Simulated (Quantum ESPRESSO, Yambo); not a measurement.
An input for Yambo 5.3.0 (BAs (F-43m)):

```
HF_and_locXC
gw0
dyson
ppa
em1d
rim_cut
RandQpts= 1000000
RandGvec= 1 RL
EXXRLvcs= 76 Ry
VXCRLvcs= 304 Ry
Chimod= "HARTREE"
% BndsRnXp
 1 | 70 |
%
NGsBlkXp= 9.5 Ry
% LongDrXp
 1 | 1 | 1 |
%
% GbndRnge
 1 | 70 |
%
DysSolver= "n"
ExtendOut
PPAPntXp= 27.21138 eV
% QPkrange
 1 | 8 | 6 | 13 |
%
GfnQPdb= "E < ./gw2_fix/ndb.QP"
```

```sh
OMP_NUM_THREADS=1 mpirun -n 4 yambo -F gw3.in -J gw3,gw1_W -C gw3 > gw3.log
```

The stored states that it reads are on a 4×4×4 mesh. Symmetry: F-43m, No. 216, cubic system. Conventional cell: a = 4.777 Å, b = 4.777 Å, c = 4.777 Å, α = 90.00°, β = 90.00°, γ = 90.00°. Nearest to B lie 4 As at 2.07 Å. Nearest to As lie 4 B at 2.07 Å. Farther neighbours are not listed.

How long will it take on 4 MPI ranks of Arm Neoverse V1, shared host, and how much memory?

It took 65 s; on shared hardware allow 33 s to 2.2 min. Peak host memory was 1.3 GiB.

The screening grows as filled bands × empty bands × pairs of k points, times the square of the screening basis for the matrix.

[Paths, hosts, dates, memory and timing lines, banners, echoed tables and standing remarks are left out of the program output.]

[Logs are printed without paths, hosts, clocks, repeated set-up lines and the standing remarks that a program may print on its own settings, such as how far it seeks lower states.]

[Runs of the session that timed out or met a known fault of the program may be left out.]

[Hosts, paths, dates, database ids (printed as entryN), source tags and the programs' standing remarks are cut or masked in the printed files.]

[This study's Quantum ESPRESSO runs used version 7.5.]
